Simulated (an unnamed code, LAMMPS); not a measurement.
## Glassy 76SiO2-9BaO-7SrO-4Li2O-4ZrO2 (mol %) (128 atoms): a reference run and its variants

Density of this cell: 2.93 g/cm³. The cell holds 128 atoms: 34 Si, 4 Ba, 3 Sr, 4 Li, 2 Zr and 81 O. Its edges and angles: a = 12.289 Å, b = 12.289 Å, c = 12.289 Å, α = 90.0°, β = 90.0°, γ = 90.0°. 128 atoms (34 Si, 4 Ba, 3 Sr, 4 Li, 2 Zr, 81 O) placed at random at 2.87 g/cm³, melted at 4000 K for 10 ps at fixed volume with the Morse and Coulomb pair potential with partial charges (Pedone, Malavasi, Menziani, Cormack and Segre, J. Phys. Chem. B 110, 11780 (2006)). Quenched from 4000 K to 300 K at 300 K/ps and fixed volume, held 10 ps at zero pressure, then minimised at fixed cell.

Geometry: as in the input.

Reference run: Kohn-Sham DFT, PBE, PAW (set soft_2), plane waves (unnamed code), cutoff 420 eV, Γ point, fixed occupations.

| Property | Result |
| --- | --- |
| r.m.s. force component | 0.9465 eV/Å |
| pressure | 4.523 GPa |
| gap (highest filled to lowest empty level) | 2.813 eV |
| SCF cycles | 9 |
| time | 16 s on 8 threads of Intel Xeon Platinum 8559C (Emerald Rapids), shared host |

Variants, in no order:
A. functional r2SCAN (500 eV)
B. support functions low
C. dispersion D3(BJ)+ATM
D. cutoff 300 eV
E. functional revPBE

Q: Order the variants from the smallest to the largest r.m.s. change of the forces.

B, C, D, E, A.

| variant | Δ force, r.m.s. (meV/Å) | share of r.m.s. force (%) |
| --- | --- | --- |
| B. support functions low | 0.727 | 0.0768 |
| C. dispersion D3(BJ)+ATM | 7.29 | 0.771 |
| D. cutoff 300 eV | 18.4 | 1.94 |
| E. functional revPBE | 47.4 | 5.01 |
| A. functional r2SCAN (500 eV) | 146 | 15.5 |

[Hosts, paths, dates, database ids (printed as entryN), source tags and the programs' standing remarks are cut or masked in the printed files.]
